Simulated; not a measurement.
# V_Mg in MgO (Fm-3m), charge +1, part 2 of 2

Aim: the structure, spin and electronic states of V_Mg in MgO (Fm-3m) with charge +1. The model is a cell of 54 host atoms with 1 Mg taken out.

Plane-wave PAW DFT, r2SCAN; relaxation and single points of a defect supercell at fixed charge in a uniform background.

So far: The structure; Relaxing the atoms, r2SCAN.

### 3. Levels and charges at this geometry

Level of this step: plane-wave PAW DFT, r2SCAN; single point of a charged defect supercell on the structure relaxed with r2SCAN; PAW set soft_1.

The relaxed structure is kept and the sampling changed to a 2×2×2 shifted mesh. This run also reports how far each state near the gap is spread, and the spin density at the nuclei.

The sampling is now a 2×2×2 shifted mesh.

qp1_M1.point/input.yaml reads:

```yaml
crystal:
  checkpoint: "../qp1_M1.relax.run"
  host: checkpoint
total_charge: 1
basis:
  ecutwfc: 500
  xc_grid: 2
hamiltonian:
  xc: r2scan
  pseudopotentials: { kind: paw, paw: { folder: soft_1 } }
kpoints:
  mp_grid: { grid: [2, 2, 2], shift: [0.5, 0.5, 0.5] }
magnetization:
  spin_polarized: true
  initial_magnetization: 1
  spin_locking: { lock_magnetization: hard }
scf:
  occupations: { method: fermi_dirac, width: 0.01 }
  max_iter: 80
output:
  forces: true
  eigenvalues: true
  charged_corrections:
    epsilon: 3.24
    static_epsilon: 10.37
    defect_position: [0.666667, 0.666667, 0.333333]
  eigenstates: { localisation: true }
  populations: true
  efg: {}
checkpoint:
  read: "../qp1_M1.relax.run"
  write: "../qp1_M1.point.run"
  compress: false
  write_wavefunctions: false
  write_every: 100000
```

Run with:

```console
> dft run input.yaml --threads 4 --pin off --max-ram 15073MiB --backend cpu --events-out ev --progress --plain --runs-dir out
```

Numbers of over 12 decimals in the logs are rounded to 6 here.

Output:

```text
[...]
crystal.checkpoint: the structure is that of <dir>, a `relax` run, at its step 9: its result, under r2scan at a charge of 1 e; 53 atoms read, 0 with a starting moment; crystal.structure_sha256 for this input is
[...]
Crystal: 53 atoms, lattice volume = 502.776 Å³
Basis set: ecut = 500 eV, 12675 PW (Γ), exchange–correlation on 144×144×144 points (8 copies of the dense FFT grid, shifted against one another)
Bands: 264, of which v1, the nominal top of the filled ones, is band 211 counted from 1 (210 counted from 0)
Symmetry: 1 space group operations
[...]
k-points: 4 of 8 (time reversal used)
[...]
Stability of the state it starts from, as read at its close in the collinear treatment: not read, because the mixer in use, unlike msr1, does not test its closes by its own steps (another_mixer); its run was given moments
Starting moments: Σ|m| = 1 μB on 53 of 53 sites; this step starts from the density that it was given
[...]
SCF iter   1: F=—  HF=-65526.280094 eV  |F-HF|=—  |Δ(HF+E_count)|=         —  Δρ=8.13e-3 (↑5.28e-3 ↓8.13e-3)  dr2=9.55e-1  dr2_τ=9.99e-3  dr2_m=5.86e-2  M=1.000 μB ∫|m|=2.449 μB  β_m=1.20  ethr=2.29e-4  ⟨swp⟩=4.0  Hψ=11910  notcnv=0
[...]
spin=Collinear: Kerker preconditioning applied to the charge; magnetization (m = ρ↑ − ρ↓) channel mixes plain (no charge-response kernel on spin).
SCF iter   2: F=—  HF=-65526.228708 eV  |F-HF|=—  |Δ(HF+E_count)|=   5.14e-2  Δρ=3.00e-3 (↑2.90e-3 ↓3.00e-3)  dr2=1.74e-1  dr2_τ=4.18e-3  dr2_m=7.70e-3  M=1.000 μB ∫|m|=2.367 μB  β_m=1.20  ethr=2.27e-4  ⟨swp⟩=2.0  Hψ=2896  notcnv=0  κ⁻¹=1.0e0(r=1)
[...]
SCF iter  19: F=-65526.243323 eV  HF=-65526.243323 eV  |F-HF|=8.34e-9  |Δ(HF+E_count)|=   7.40e-8  Δρ=1.57e-6 (↑1.21e-6 ↓1.57e-6)  dr2=2.05e-8  dr2_τ=3.56e-10  dr2_m=1.49e-9  M=1.000 μB ∫|m|=2.538 μB  ethr=1.98e-11  ⟨swp⟩=4.0  Hψ=4794  notcnv=0
SCF 1 converged in 19 iterations: F = -65526.243323 eV  dr2 = 2.05e-8
[...]
this state was not tested for a lower state beside it, because the mixer in use, unlike msr1, does not test its closes by its own steps (another_mixer; see scf.mixing.algorithm and scf.lower_state_search)
SCF converged after 19 iterations
Magnetization: 1.0000 μB (211.0000 up, 210.0000 down)
Absolute magnetization: 2.5562 μB (∫|ρ↑−ρ↓|, with the PAW one-centre terms)
[...]
Per-site moments (μB) at R_I (Å): [(-0.000745143, 0.846257), (0.095613, 0.868285), (-0.000353687, 0.865042), [... 50 left out ...]
Free energy (F): -65526.243323 eV
[...]
Internal energy: -65526.242222 eV  (E = F + TS)
E sigma→0 (E₀):  -65526.242772 eV
Entropy (-TS):   -0.001100 eV (-0.021 meV/atom)
Fermi energy:    7.166739 (↑ 7.168331, ↓ 7.122913) eV
[...]
--- Forces (eV/Å), atoms counted from 1 ---
  atom   1  Mg    -0.00047901    -0.05576920    -0.09812849
  atom   2  O      0.02176815     0.03388238    -0.06146726
  [... 6 atoms left out ...]
  atom   9  Mg    -0.16859855    -0.14492524     0.04210975
  [... 18 atoms left out ...]
  atom  28  O     -0.04371404    -0.05016376     0.01838559
  [... 3 atoms left out ...]
  atom  32  O     -0.05129963     0.04386336    -0.03834398
  [... 1 atom left out ...]
  atom  34  O     -0.09831103    -0.01302918     0.03477296
  atom  35  Mg    -0.06551265     0.00901120    -0.23042311
  [... 8 atoms left out ...]
  atom  44  O      0.02973111    -0.06120066    -0.05027032
  [... 1 atom left out ...]
  atom  46  O     -0.00595832    -0.04756827     0.06640614
  atom  47  Mg     0.00344844    -0.02071148    -0.16128239
  [... 2 atoms left out ...]
  atom  50  O      0.03983865     0.05236986     0.08241568
  [... 1 atom left out ...]
  atom  52  Mg     0.02304481     0.07923240    -0.03878592
  [... 1 atom left out ...]
  max |Σ_I F_I| component: 2.15e-2 eV/Å
--- PAW observables at the nuclei: V_zz in 10²¹ V/m², potentials from the cell's mean, atoms counted from 1 ---
  [... 16 lines on atoms farther from the defect left out ...]
  atom   9  Mg V_zz =    +0.245608   η = 0.5248   by run symmetry: allowed
            electrostatic potential = -1105.248212 V   contact ρ = 7811.399061 e/Å³   contact ρ_s (e/Å³): all electrons -0.037671, valence -0.036404
  [... 36 lines on atoms farther from the defect left out ...]
  atom  28  O  V_zz =    +7.869097   η = 0.0107   by run symmetry: allowed
[...]
atom  32  O  V_zz =    +6.990283   η = 0.0727   by run symmetry: allowed
[...]
atom  34  O  V_zz =    +1.545949   η = 0.6111   by run symmetry: allowed
[...]
atom  35  Mg V_zz =    +0.322791   η = 0.1728   by run symmetry: allowed
[...]
atom  44  O  V_zz =    +7.247255   η = 0.0618   by run symmetry: allowed
[...]
atom  46  O  V_zz =    +1.766994   η = 0.6558   by run symmetry: allowed
[...]
atom  47  Mg V_zz =    +0.301244   η = 0.2827   by run symmetry: allowed
[...]
atom  50  O  V_zz =    +6.435840   η = 0.0812   by run symmetry: allowed
[...]
atom  52  Mg V_zz =    -0.309031   η = 0.6033   by run symmetry: allowed
[...]
--- Charged-cell corrections in eV (Makov–Payne, q = +1.000 e, ε = 3.240 of the electrons, 10.370 with the ions) ---
[...]
E_corr1          = +0.807157  (monopole, q²α_M/2εL)
  F Makov-Payne    = n/a  (the rows are of the electrons' constant alone; dft place-levels tells what screens the charge)
[...]
--- Band table (eV; the first three rows and the last of 8) ---
[...]
[... further k-points left out ...]
--- Löwdin populations: 53 sites ---
  site symbol       q [e]    m [muB]
     0     Mg      8.4312     0.0043
     1      O      7.3479     0.1038
  [... 6 atoms left out ...]
     8     Mg      8.4233    -0.0024
  [... 18 atoms left out ...]
    27      O      7.1902     0.3701
  [... 3 atoms left out ...]
    31      O      7.2095     0.3285
  [... 1 atom left out ...]
    33      O      7.3095    -0.0426
    34     Mg      8.4233    -0.0023
  [... 8 atoms left out ...]
    43      O      7.2024     0.3392
  [... 1 atom left out ...]
    45      O      7.2981    -0.0393
    46     Mg      8.4230    -0.0022
  [... 2 atoms left out ...]
    49      O      7.2170    -0.2743
  [... 1 atom left out ...]
    51     Mg      8.4245     0.0000
  [... 1 atom left out ...]
  spilling = 0.008090 (of n_electrons = 421.000000)
```

Run time: 3.7 min. Hardware: 4 threads of Arm Neoverse V1, shared host; peak memory 3.8 GiB.

Under r2SCAN at a 2×2×2 shifted mesh the largest force component on this structure is 0.24 eV/Å, so it isn't at rest in these settings.

States next to the filling edge at the first k-point, on the run's own zero (eigenstates.tsv). The participation number counts the atoms that a state is spread over, of 53; bands count from 0.

```
spin  band  energy (eV)  occupation  participation  largest share on  share
down   204        6.747        1.00           15.7                O2   0.14
down   205        6.835        1.00           26.5               O12   0.06
down   206        6.836        1.00           24.4                O2   0.08
down   207        6.915        1.00           21.8               O32   0.09
down   208        7.034        1.00           21.8               O28   0.12
down   209        7.089        0.97           17.8               O46   0.13
down   210        7.399        0.00            6.7               O32   0.29
down   211        7.404        0.00            6.6               O44   0.32
down   212       13.541        0.00           52.7                O6   0.02
down   213       15.464        0.00           52.0               O51   0.02
down   214       16.165        0.00           48.1                O6   0.04
  up   204        6.686        1.00           18.0                O4   0.11
  up   205        6.744        1.00           30.5               O38   0.04
  up   206        6.778        1.00           22.3               O20   0.09
  up   207        6.796        1.00           24.1               O30   0.08
  up   208        6.926        1.00           18.9               O34   0.12
  up   209        6.961        1.00           20.9               O50   0.13
  up   210        7.215        0.01           13.9               O34   0.16
  up   211        7.324        0.00            7.1               O50   0.32
  up   212       13.515        0.00           52.8                O6   0.02
  up   213       15.431        0.00           52.1               O51   0.02
  up   214       16.148        0.00           48.4                O6   0.04
```

Löwdin populations of the atoms near the centre, and their excess over far atoms of the same element, which can also hold differences between inequivalent host sites (the log counts sites from 0):

```
atom  distance from the centre (Å)  electrons  excess
 O50                          2.19      7.217  -0.157
 O28                          2.20      7.190  -0.183
 O44                          2.21      7.202  -0.171
 O32                          2.21      7.209  -0.164
 O46                          2.22      7.298  -0.075
 O34                          2.23      7.310  -0.064
Mg52                          2.91      8.425  -0.007
Mg47                          2.92      8.423  -0.008
```

The largest moments in the atoms' spheres: O28 0.33, O44 0.30, O32 0.29, O50 -0.24, O2 0.10, O12 0.09 μB.

From the caveats of place-levels on the r2SCAN run of this state at a 2×2×2 shifted mesh, each cut to its opening words:

- charge +1 (1 μB): it parts from the run at its places by a charge that spreads by about 2.1 Å along one vector (1.3 Å or more is wide), by its potential at epsilon 3.24, taken [...]
- charge +1 (1 μB): its alignment with the host at atomic sites is doubtful: the cell is too small to show whether the defect's potential has decayed: take a larger one
- charge +1 (1 μB): the host's ions (past the first shell or, of a walk that freed a part, those that it held) aren't shown at rest: they stand up to 0.065 Å off their sites, 0.78 [...]
- charge +1 (1 μB): its moments are held at its close (magnetization.spin_locking), by a field of 0.023 eV a Bohr magneton, and its energy and levels are of the state that this [...]
- charge +1 (1 μB): flagged: stability check not made

### 4. What came out

* charge: +1
* total moment: 1.00 μB, locked in the input
* energy over the lowest state of this charge, uncorrected: 0.14 eV
* energy gained in the first finished relaxation of this state as set up: 1.08 eV, from the randomly displaced start
* largest displacement from the ideal sites: 0.12 Å
* atoms nearest to the centre: O 2.19, O 2.20, O 2.21, O 2.21, O 2.22, O 2.23 Å
* states at the filling edge: highest filled above lowest empty
* largest moment in an atom's sphere: 0.33 μB on O28; 1 other comes within a tenth of that

In words: At charge +1 the cell relaxes by 1.08 eV from its start (a figure that depends in part on that start) in its first finished relaxation; after the last one (r2SCAN) atoms stand up to 0.12 Å from the ideal sites. place-levels (r2SCAN) holds charge +1 at 3 μB (lowest) and 1 μB (0.12 eV over the lowest), and puts (+1/0) at 0.00 eV (with band filling) above the valence top, with a gap of 5.68 eV. Another run of this charge, with another spin or start, lies 0.14 eV lower under r2SCAN at a 2×2×2 shifted mesh, a margin that sampling or further relaxation can turn. The energy fell by 1.078 eV from the randomly displaced start; against the sites as typed, O34 ends farthest off, by 0.12 Å, once the mean shift is taken out. Under r2SCAN at a 2×2×2 shifted mesh, the highest filled level lies above the lowest empty one, over k-points or spin channels, under a smearing of 0.01 eV. Limits: the images are only 8.9 Å apart; r2SCAN makes the gap too small and tends to spread out bound carriers; force components of up to 0.24 eV/Å remain in a run at the final settings.

[Logs are printed without paths, hosts, clocks, repeated set-up lines and the standing remarks that a program may print on its own settings, such as how far it seeks lower states.]

[Hosts, paths, dates, database ids (printed as entryN), source tags and the programs' standing remarks are cut or masked in the printed files.]

[A defect's name tells the site on which it was built; relaxed atoms can leave that site.]

[For some hosts the program warned that the k-mesh of the response run may be too coarse for force constants and the static dielectric constant; such warnings are not shown here.]
